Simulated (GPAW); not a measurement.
# How CdS (Hawleyite) absorbs and reflects light

Aim: the dielectric function of CdS (Hawleyite), and the optical constants that follow from it.

Calculated with GPAW 26.7.0; DFT, PBE, plane-wave PAW (GPAW data sets), scalar-relativistic, RPA, optical limit.

### Step 1. The structure

Symmetry: F-43m, No. 216, cubic system. Conventional cell: a = 5.833 Å, b = 5.833 Å, c = 5.833 Å, α = 90.00°, β = 90.00°, γ = 90.00°. Nearest to Cd lie 4 S at 2.53 Å. Nearest to S lie 4 Cd at 2.53 Å. Farther neighbours and most contacts between anions are not listed.

### Step 2. Ground state

First the ground state: is it a metal or has it a gap?

This step: DFT, PBE, plane-wave PAW (GPAW data sets), scalar-relativistic, ground state (GPAW 26.7.0).

The input, gs.py:

```python
from ase import Atoms
from ase.dft.bandgap import bandgap
from gpaw import GPAW, PW, FermiDirac

atoms = Atoms(['Cd', 'S'],
              cell=[[0.000000000000, 2.916500000000, 2.916500000000],
                    [2.916500000000, 0.000000000000, 2.916500000000],
                    [2.916500000000, 2.916500000000, 0.000000000000]],
              scaled_positions=[[0.000000000000, 0.000000000000, 0.000000000000],
                                [0.750000000000, 0.750000000000, 0.750000000000]],
              pbc=[True, True, True])
atoms.calc = GPAW(mode=PW(500), xc='PBE', kpts={'size': (7, 7, 7), 'gamma': True},
                  occupations=FermiDirac(0.05), maxiter=150, txt='gs.txt')
print('energy (eV)', atoms.get_potential_energy())
print('Fermi level (eV)', atoms.calc.get_fermi_level())
print('valence electrons', atoms.calc.get_number_of_electrons())
print('gap (eV)', bandgap(atoms.calc, output=None)[0])
print('direct gap (eV)', bandgap(atoms.calc, direct=True, output=None)[0])
atoms.calc.write('gs.gpw')
```

Run with:

```sh
$ OMP_NUM_THREADS=1 python gs.py
```

Numbers of over 12 decimals in the logs are rounded to 6 here.

What it wrote:

```text
__  _  _
 | _ |_)|_||  |
 |__||  | ||/\| - 26.7.0

Versions:
  Python: 3.12.14
  ASE:    3.29.0
  Numpy:  2.5.5
  Scipy:  1.18.1
  Libxc:  7.0.0

Input parameters:
  mode=PW(ecut=500.0),
  kpts=MonkhorstPack(size=(7, 7, 7), gamma=True),
  maxiter=150,
  occupations=Occupations(name='fermi-dirac', width=0.05, fixmagmom=False),
  xc=XC(name='PBE')

Diagonalizing LCAO Hamiltonian
Converting LCAO to pw mode

                     S

       Cd

Atoms  # Å, Bohr magnetons
|   | symbol |        x |        y |        z |    initial magnetic moments |
| 0 |     Cd | 0.000000 | 0.000000 | 0.000000 | ( 0.0000,  0.0000,  0.0000) |
| 1 |      S | 4.374750 | 4.374750 | 4.374750 | ( 0.0000,  0.0000,  0.0000) |

Unit cell  # Å
| periodic |        x |        y |        z |  lengths |    angles |
|      yes | 0.000000 | 2.916500 | 2.916500 | 4.124554 | 60.000000 |
|      yes | 2.916500 | 0.000000 | 2.916500 | 4.124554 | 60.000000 |
|      yes | 2.916500 | 2.916500 | 0.000000 | 4.124554 | 60.000000 |

Number of symmetries: 24
Symmetry operations  # r_c * U_cc + t_c -> r_c
|    | kind |            matrix            |
|  0 |  E   |  1, 0, 0,  0, 1, 0,  0, 0, 1 |
|  1 |  σ   |  1, 0, 0,  0, 0, 1,  0, 1, 0 |
|  2 |  σ   |  1, 0,-1,  0, 1,-1,  0, 0,-1 |
|  3 |  C3  |  1, 0,-1,  0, 0,-1,  0, 1,-1 |
|  4 |  C3  |  1,-1, 0,  0,-1, 1,  0,-1, 0 |
|  5 |  σ   |  1,-1, 0,  0,-1, 0,  0,-1, 1 |
|  6 |  σ   |  0, 1, 0,  1, 0, 0,  0, 0, 1 |
|  7 |  C3  |  0, 1, 0,  0, 0, 1,  1, 0, 0 |
|  8 |  C2  |  0, 1,-1,  1, 0,-1,  0, 0,-1 |
|  9 |  S4  |  0, 1,-1,  0, 0,-1,  1, 0,-1 |
| 10 |  C3  |  0, 0, 1,  1, 0, 0,  0, 1, 0 |
| 11 |  σ   |  0, 0, 1,  0, 1, 0,  1, 0, 0 |
| 12 |  S4  |  0, 0,-1,  1, 0,-1,  0, 1,-1 |
| 13 |  C3  |  0, 0,-1,  0, 1,-1,  1, 0,-1 |
| 14 |  S4  |  0,-1, 1,  1,-1, 0,  0,-1, 0 |
| 15 |  C2  |  0,-1, 1,  0,-1, 0,  1,-1, 0 |
| 16 |  C3  |  0,-1, 0,  1,-1, 0,  0,-1, 1 |
| 17 |  S4  |  0,-1, 0,  0,-1, 1,  1,-1, 0 |
| 18 |  S4  | -1, 1, 0, -1, 0, 1, -1, 0, 0 |
| 19 |  C3  | -1, 1, 0, -1, 0, 0, -1, 0, 1 |
| 20 |  C3  | -1, 0, 1, -1, 1, 0, -1, 0, 0 |
| 21 |  S4  | -1, 0, 1, -1, 0, 0, -1, 1, 0 |
| 22 |  σ   | -1, 0, 0, -1, 1, 0, -1, 0, 1 |
| 23 |  C2  | -1, 0, 0, -1, 0, 1, -1, 1, 0 |

BZ-sampling:
  Number of BZ points: 343
  Number of IBZ points: 20

  Monkhorst-Pack size: [7, 7, 7]
  Monkhorst-Pack shift: [0, 0, 0]

K-points  # in reciprocal-cell coordinates
|     |                                coordinates |     weight |
|   0 | (  0.00000000,   0.00000000,   0.00000000) | 0.00291545 |
|   1 | (  0.14285714,   0.14285714,   0.00000000) | 0.01749271 |
|   2 | (  0.14285714,   0.14285714,   0.14285714) | 0.02332362 |
|   3 | (  0.28571429,   0.14285714,   0.14285714) | 0.03498542 |
|   4 | (  0.28571429,   0.28571429,   0.00000000) | 0.01749271 |
|   5 | (  0.28571429,   0.28571429,   0.14285714) | 0.06997085 |
|   6 | (  0.28571429,   0.28571429,   0.28571429) | 0.02332362 |
|   7 | (  0.42857143,  -0.28571429,  -0.28571429) | 0.03498542 |
|   8 | (  0.42857143,   0.28571429,  -0.42857143) | 0.13994169 |
|   9 | (  0.42857143,   0.28571429,  -0.28571429) | 0.06997085 |
| ... |                                            |            |
|  19 | (  0.42857143,   0.42857143,   0.42857143) | 0.02332362 |

Plane wave coefficients: 1275
Cutoff: 500.0 eV

Spin-components: 1 (collinear spins)
Bands:           13
Projectors:      11
Spin-degeneracy: 2
Datatype:        complex128

Parallelization:
  kpt:    1
  domain: 1
  band:   1

Density:
  Valence electrons: 18.0
  Components: 1
  Grid points: [24 24 24]
  Charge: 0.0  # |e|

Potential:
  Grid points: [24 24 24]

species:
  Cd:
    name:    Cadmium
    id:
    Z:       48.0
    valence: 12
    core:    36
    charge:  0.0  # [|e|]
    compensation charges:
      type: gauss
      rc: 0.38  # [Å]
      lmax: 2
    cutoffs:
      filter: 2.12  # [Å]
      core: 2.62  # [Å]
    projectors
    | kind |    occ | energy [eV] | rcut [Å] |
    |   5s |  2.000 |      -5.655 |    1.191 |
    |   5p |  0.000 |      -1.186 |    1.228 |
    |   4d | 10.000 |     -11.739 |    1.164 |
    |    s |        |      21.556 |    1.191 |
    |    p |        |      26.026 |    1.228 |
    |    d |        |      15.473 |    1.164 |

    Using partial waves for Cd as LCAO basis

  S:
    name:    Sulfur
    id:
    Z:       16.0
    valence: 6
    core:    10
    charge:  0.0  # [|e|]
    compensation charges:
      type: gauss
      rc: 0.24  # [Å]
      lmax: 2
    cutoffs:
      filter: 1.77  # [Å]
      core: 1.66  # [Å]
    projectors
    | kind |    occ | energy [eV] | rcut [Å] |
    |   3s |  2.000 |     -17.254 |    0.974 |
    |   3p |  4.000 |      -7.008 |    0.979 |
    |    s |        |       9.957 |    0.974 |
    |    p |        |      20.203 |    0.979 |
    |    d |        |       0.000 |    0.900 |

    Using partial waves for S as LCAO basis

Reference energy: -163030.738234  # eV

eigensolver:
  PPCG
  Converge bands: occupied
  niter=2

density mixing:
  MSR1-Mixer
  Pratt-step length: 0.05
  Maximum mixing coefficient: 0.75
  Old densities: 10
  SVD Regularization: 0.005
  Good broyden scale: 1.0
  Trust region scale: 1.0
  Backstep threshold: 4.0
  History deletion threshold: 6.0
  Fourier metric: weight=20.0, sigma=0.015

occupation numbers:
  Fermi-Dirac:
    width: 0.0500  # eV

poisson solver:
  ecut: 4000.0  # eV

xc functional:
  name: PBE with 2 nearest neighbor stencil

convergence criteria:
- Maximum [total energy] change in last 3 cyles: 0.0005 eV / valence electron
- Maximum integral of absolute [dens]ity change: 0.0001 electrons / valence electron
- Maximum integral of absolute [eigenst]ate change: 4e-08 eV^2 / valence electron
maximum number of iterations: 150

SCF iterations
|iter     |      energy | eigst |  dens |
|iter:   1||   -6.825569 | -0.42 |       |
|iter:   2||   -6.714997 | -2.00 | -1.12 |
|iter:   3||   -6.321920 | -1.21 | -1.16 |
|iter:   4||   -6.318078 | -2.95 | -1.70 |
|iter:   5||   -6.317548c| -3.46 | -2.13 |
|iter:   6||   -6.317623c| -4.75 | -2.72 |
|iter:   7||   -6.317630c| -6.14 | -3.44 |
|iter:   8||   -6.317630c| -7.42c| -4.27c|

Converged in 8 steps
SCF loop duration: 5.614 s (0.702 s/step)
Energy contributions relative to reference atoms: (reference = -163030.738234)

Energy contributions:
  Kinetic:          19.247356
  Coulomb:         -17.338939
  Zero:              0.124185
  External:          0.000000
  Xc:               -8.350232
  Entropy:          -0.000000
  Spinorbit:         0.000000
  ----------------------------
  Free energy:      -6.317630
  Extrapolated:     -6.317630

dipole moment: (-16.474158, -16.474158, -16.474158)  # |e|*Ang

Fermi level: 4.198
Eigenvalues  # (at kpt = [0.000, 0.000, 0.000])
| band index |      eig [eV] | occ [0-2] |
|          0 |        -8.784 |     2.000 |
|          1 |        -4.089 |     2.000 |
|          2 |        -4.089 |     2.000 |
|          3 |        -4.089 |     2.000 |
|          4 |        -3.602 |     2.000 |
|          5 |        -3.602 |     2.000 |
|          6 |         3.602 |     2.000 |
|          7 |         3.602 |     2.000 |
|          8 |         3.602 |     2.000 |
|          9 |         4.729 |     0.000 |
|         10 |        10.092 |     0.000 |
|         11 |        10.092 |     0.000 |
|         12 |        10.092 |     0.000 |

Gap: 1.127 eV
Transition (v -> c):
  (s=0, k=0, n=8, [0.00, 0.00, 0.00]) -> (s=0, k=0, n=9, [0.00, 0.00, 0.00])
No difference between direct/indirect transitions

--- standard output ---
energy (eV) -6.317630
Fermi level (eV) 4.198493
valence electrons 18.0
gap (eV) 1.127277
direct gap (eV) 1.127277
```

Wall time 7 s (1 thread of Arm Neoverse V2, shared host); peak memory 0.14 GiB.

This step gave:

- energy: -6.318 eV
- Fermi energy: 4.198 eV
- gap on the k-mesh: 1.127 eV
- direct gap on the mesh: 1.127 eV
- electrons: 18

There is a gap, 1.13 eV on this mesh (points off the mesh can give less), so no carriers' term is needed.

### Step 3. Bands for the response

At the fixed density, many empty bands are solved on the mesh of the response, since the spectrum sums over them.

This step: DFT, PBE, plane-wave PAW (GPAW data sets), scalar-relativistic, bands at fixed density (GPAW 26.7.0).

The input, nscf.py:

```python
from ase.dft.bandgap import bandgap
from gpaw import GPAW, FermiDirac

calc = GPAW('gs.gpw').fixed_density(kpts={'size': (10, 10, 10), 'gamma': True}, nbands=40, convergence={'bands': 34},
                                    occupations=FermiDirac(0.001), txt='nscf.txt')
print('gap (eV)', bandgap(calc, output=None)[0])
print('direct gap (eV)', bandgap(calc, direct=True, output=None)[0])
print('top band over the Fermi level (eV)', min(calc.get_eigenvalues(kpt=k)[33] for k in range(len(calc.get_ibz_k_points()))) - calc.get_fermi_level())
calc.write('full.gpw', mode='all')
```

Run with:

```sh
$ OMP_NUM_THREADS=1 python nscf.py
```

What it wrote:

```text
Diagonalizing LCAO Hamiltonian
Converting LCAO to pw mode
convergence criteria:
- Maximum integral of absolute [eigenst]ate change: 4e-08 eV^2 / valence electron
maximum number of iterations: 150

SCF iterations
|iter     |      energy | eigst |  dens |
|iter:   1||             | +3.53 |       |
|iter:   2||             | +1.94 |       |
|iter:   3||             | +0.87 |       |
|iter:   4||             | -0.05 |       |
|iter:   5||             | -0.79 |       |
|iter:   6||             | -1.50 |       |
|iter:   7||             | -2.21 |       |
|iter:   8||             | -2.82 |       |
|iter:   9||             | -3.46 |       |
|iter:  10||             | -4.07 |       |
|iter:  11||             | -4.76 |       |
|iter:  12||             | -5.41 |       |
|iter:  13||             | -6.04 |       |
|iter:  14||             | -6.63 |       |
|iter:  15||             | -7.22 |       |
|iter:  16||             | -7.67c|       |
SCF steps: 16
  __  _  _
 | _ |_)|_||  |
 |__||  | ||/\| - 26.7.0

Versions:
  Python: 3.12.14
  ASE:    3.29.0
  Numpy:  2.5.5
  Scipy:  1.18.1
  Libxc:  7.0.0

Input parameters:
  mode=PW(ecut=500.0),
  convergence={'bands': 34},
  gpts=array([24, 24, 24]),
  kpts=MonkhorstPack(size=(10, 10, 10), gamma=True),
  maxiter=150,
  nbands=40,
  occupations=Occupations(name='fermi-dirac', width=0.001, fixmagmom=False),
  parallel={},
  xc=XC(name='PBE')

--- standard output ---
gap (eV) 1.127277
direct gap (eV) 1.127277
top band over the Fermi level (eV) 30.658943
```

Elapsed: 70 s, on 1 thread; peak memory 0.19 GiB.

### Step 4. Dielectric function, RPA

Transitions between filled and empty bands, summed over the zone, give the optical response, so mesh, band count and broadening shape it.

The induced potential is part of this response.

This step: DFT, PBE, plane-wave PAW (GPAW data sets), scalar-relativistic, RPA, optical limit (GPAW 26.7.0).

The input, df.py:

```python
from gpaw.response.df import DielectricFunction

df = DielectricFunction('full.gpw', frequencies={'type': 'nonlinear', 'domega0': 0.03, 'omega2': 8},
                        ecut=50,
                        eta=0.15,
                        nbands=34,
                        txt='df.txt')
for direction in ['x']:
    df.get_dielectric_function(xc='RPA', direction=direction, filename=f'df_{direction}.csv')
```

Run with:

```sh
$ OMP_NUM_THREADS=1 python df.py
```

What it wrote:

```text
Using integrator: PointIntegrator
NonLinearFrequencyDescriptor(from 0.000 to 48.339 eV, 461 points)
Nonperiodic BCs:  [False False False]
Using integrator: PointIntegrator
NonLinearFrequencyDescriptor(from 0.000 to 48.339 eV, 461 points)
Nonperiodic BCs:  [False False False]

Calculating chi0 body with:
    Ground state adapter containing:
    Number of spins: 1
    Number of kpoints: 1000
    Number of irreducible kpoints: 47
    Number of completely occupied states: 9
    Number of partially occupied states: 9

    Linear response parametrization:
    q_c: [0.0, 0.0, 0.0]
    Number of frequency points: 461
    Planewave cutoff: 50.0
    Number of bands: 34
    Number of planewaves: 51
    Broadening (eta): 0.15

Integrating chi0 body.

Symmetries of q_c:
    Direct symmetries (Uq -> q): 24
    Indirect symmetries (TUq -> q): 24
In total 48 allowed symmetries.

47 groups of equivalent kpoints. 95.3% reduction.

Integral kind: spectral function

Calculating chi0 optical extensions with:
    Ground state adapter containing:
    Number of spins: 1
    Number of kpoints: 1000
    Number of irreducible kpoints: 47
    Number of completely occupied states: 9
    Number of partially occupied states: 9

    Linear response parametrization:
    Number of frequency points: 461
    Planewave cutoff: 50.0
    Number of bands: 34
    Number of planewaves: 51
    Broadening (eta): 0.15
Integrating chi0 head and wings.

Symmetries of q_c:
    Direct symmetries (Uq -> q): 24
    Indirect symmetries (TUq -> q): 24
In total 48 allowed symmetries.

47 groups of equivalent kpoints. 95.3% reduction.

Integral kind: spectral function wings
```

It took 8.6 s on 1 thread; peak memory 0.27 GiB.

Numbers from this step:

```
electronic dielectric constant ε∞, mean over x, y and z (by symmetry where fewer were run) : 5.934
```

Some rows of df_x.csv (energy; Re and Im without local fields; Re and Im with them):

```text
0.000000, 6.552852, -0.000000, 5.933894, 0.000000
0.429336, 6.659388, 0.085150, 6.037686, 0.083335
0.878195, 7.130035, 0.422934, 6.500922, 0.422009
1.347938, 6.579806, 0.681117, 5.912091, 0.679538
1.840057, 6.881488, 2.395826, 6.196973, 2.398997
2.356191, 6.908828, 1.603076, 6.132706, 1.577980
2.898142, 7.082284, 2.464316, 6.218451, 2.393292
3.467895, 6.917042, 3.020566, 5.912536, 2.856429
4.067647, 6.400140, 4.260070, 5.307495, 3.954139
4.699832, 5.132701, 3.824971, 3.757381, 3.555800
5.367152, 5.838534, 5.466609, 4.169090, 4.497700
6.072622, 2.575432, 8.597616, 1.948739, 6.443813
6.819608, 1.748415, 6.036217, 1.194082, 4.038290
7.611886, -1.082637, 7.740561, 0.912467, 5.505433
8.453705, -2.644245, 4.159120, -1.032390, 4.315623
9.349861, -1.533788, 2.277682, -0.983152, 2.320473
10.305790, -0.804680, 1.706587, -0.417832, 1.589184
11.327680, -0.456131, 1.660787, -0.009769, 1.368058
12.422601, -0.453166, 1.219329, -0.008510, 1.203681
13.598673, -0.089491, 0.860893, 0.163441, 0.843875
```

The Im ε, E ∥ x has structure finer than the step of the table below, so its rows give means over 0.5 eV, whole bins alone (the curve runs from 0 to 14.0 eV). Peaks (eV: height): 1.84: 2.40, 3.85: 5.17, 4.24: 5.26, 6.02: 6.60, 7.67: 5.51.

Sum at mesh points, not converged in k; values under the direct gap are tails of Lorentzian lines. The Im ε, E ∥ x by photon energy; means over each step:

```csv
photon energy (eV),"Im ε, E ∥ x"
0.5,0.116
1.0,0.809
1.5,0.897
2.0,1.82
2.5,1.76
3.0,2.61
3.5,3.16
4.0,4.62
4.5,4.42
5.0,4.30
5.5,5.20
6.0,6.34
6.5,5.00
7.0,4.36
7.5,5.11
8.0,4.77
8.5,4.13
9.0,2.78
9.5,2.17
10.0,1.68
10.5,1.54
11.0,1.45
11.5,1.47
12.0,1.29
12.5,1.19
13.0,1.04
13.5,0.868
```

The reflectivity at normal incidence, E ∥ x has structure finer than the step of the table below, so its rows give means over 0.5 eV, whole bins alone (the curve runs from 0 to 14.0 eV). Peaks (eV: height): 1.77: 21.2, 3.81: 25.6, 4.24: 25.0, 6.07: 30.0, 8.77: 38.1, 11.87: 22.1.

Sum at mesh points, not converged in k. Table of reflectivity at normal incidence, E ∥ x by photon energy; means over each step:

```csv
photon energy (eV),"reflectivity at normal incidence, E ∥ x (%)"
0.5,17.9
1.0,18.9
1.5,19.0
2.0,18.8
2.5,19.3
3.0,20.7
3.5,21.9
4.0,23.7
4.5,21.8
5.0,22.0
5.5,24.5
6.0,29.1
6.5,27.2
7.0,23.3
7.5,27.3
8.0,31.2
8.5,35.5
9.0,36.0
9.5,33.8
10.0,28.7
10.5,24.0
11.0,21.2
11.5,18.9
12.0,21.4
12.5,18.3
13.0,19.6
13.5,14.8
```

The loss function −Im 1/ε at q → 0, E ∥ x has structure finer than the step of the table below, so its rows give means over 0.25 eV, whole bins alone (the curve runs from 0 to 14.0 eV). Peaks (eV: height): 13.512: 1.19.

Sum at mesh points, not converged in k; values under the direct gap are tails of Lorentzian lines. The loss function −Im 1/ε at q → 0, E ∥ x by energy loss; means over each step:

```csv
energy loss (eV),"loss function −Im 1/ε at q → 0, E ∥ x"
0.25,0.00123
0.50,0.00288
0.75,0.00633
1.00,0.0199
1.25,0.0275
1.50,0.0173
1.75,0.0380
2.00,0.0486
2.25,0.0413
2.50,0.0433
2.75,0.0477
3.00,0.0571
3.25,0.0636
3.50,0.0627
3.75,0.0706
4.00,0.0967
4.25,0.103
4.50,0.128
4.75,0.120
5.00,0.104
5.25,0.119
5.50,0.110
5.75,0.118
6.00,0.135
6.25,0.163
6.50,0.196
6.75,0.219
7.00,0.201
7.25,0.194
7.50,0.183
7.75,0.190
8.00,0.211
8.25,0.216
8.50,0.222
8.75,0.250
9.00,0.308
9.25,0.346
9.50,0.380
9.75,0.451
10.00,0.535
10.25,0.579
10.50,0.619
10.75,0.660
11.00,0.660
11.25,0.729
11.50,0.671
11.75,0.664
12.00,0.762
12.25,0.856
12.50,0.827
12.75,0.854
13.00,0.952
13.25,1.10
13.50,1.16
13.75,1.06
```

The Im ε, E ∥ x has structure finer than the step of the table below, so its rows give means over 0.5 eV, whole bins alone (the curve runs from 0 to 14.0 eV). Peaks (eV: height): without local fields 3.85: 5.48, 4.24: 5.66, 5.97: 8.84, 7.55: 7.85; with local fields 1.84: 2.40, 3.85: 5.17, 4.24: 5.26, 6.02: 6.60, 7.67: 5.51.

Sum at mesh points, not converged in k; values under the direct gap are tails of Lorentzian lines. Im ε, E ∥ x against photon energy; means over each step:

```csv
photon energy (eV),without local fields,with local fields
0.5,0.118,0.116
1.0,0.805,0.809
1.5,0.903,0.897
2.0,1.82,1.82
2.5,1.80,1.76
3.0,2.69,2.61
3.5,3.38,3.16
4.0,4.94,4.62
4.5,4.68,4.42
5.0,5.00,4.30
5.5,6.53,5.20
6.0,8.44,6.34
6.5,6.89,5.00
7.0,6.86,4.36
7.5,7.44,5.11
8.0,5.72,4.77
8.5,3.99,4.13
9.0,2.67,2.78
9.5,2.13,2.17
10.0,1.78,1.68
10.5,1.70,1.54
11.0,1.65,1.45
11.5,1.66,1.47
12.0,1.23,1.29
12.5,1.15,1.19
13.0,0.918,1.04
13.5,0.856,0.868
```

From ε follow the optical constants at some laser and lamp lines:

```csv
wavelength (nm),n,k,R (%),1/α
1064,2.45,0.263,18.2,322 nm
633,2.38,0.376,17.7,134 nm
532,2.48,0.310,18.8,137 nm
405,2.55,0.552,21.0,58 nm
365,2.51,0.608,20.8,48 nm
308,2.38,0.831,21.5,29 nm
248,2.37,0.921,22.3,21 nm
```

Below the direct gap, k and the depth come from the tails of the Lorentzian lines, not from transitions.

Rows near the edge hang on the gap, which this functional as a rule makes too small, and phonon-assisted absorption is left out.

### Step 5. Results

| Property | Result |
| --- | --- |
| electronic dielectric constant ε∞, mean over x, y and z (by symmetry where fewer were run) (RPA) | 5.93 |

What this shows: At this level (PBE, RPA) CdS has ε∞ = 5.93 and n = 2.53 at 1550 nm. On the mesh the gap is 1.13 eV and the least direct gap 1.13 eV. Local fields change the static value along x from 6.55 to 5.93 (-9 %). Excitons and phonon-assisted transitions are missing; PBE gaps are as a rule too small, which pulls the onset down and ε∞ up. In this version of GPAW the matrix elements of the optical limit are incomplete, which can lower ε − 1 by up to a tenth where first-row anions or d states rule, and shift it by more in d metals. The sum runs over mesh points 0.19 Å⁻¹ apart with no interpolation, so peaks are partly noise of the mesh; over so small a direct gap single mesh points weigh heavily, so ε∞, n and their changes from run to run can be far off.

[Machine, clock and banner lines and Python warnings are left out of the logs.]

[Logs are printed without paths, hosts, clocks, repeated set-up lines and the standing remarks that a program may print on its own settings, such as how far it seeks lower states.]

[Hosts, paths, dates, database ids (printed as entryN), source tags and the programs' standing remarks are cut or masked in the printed files.]
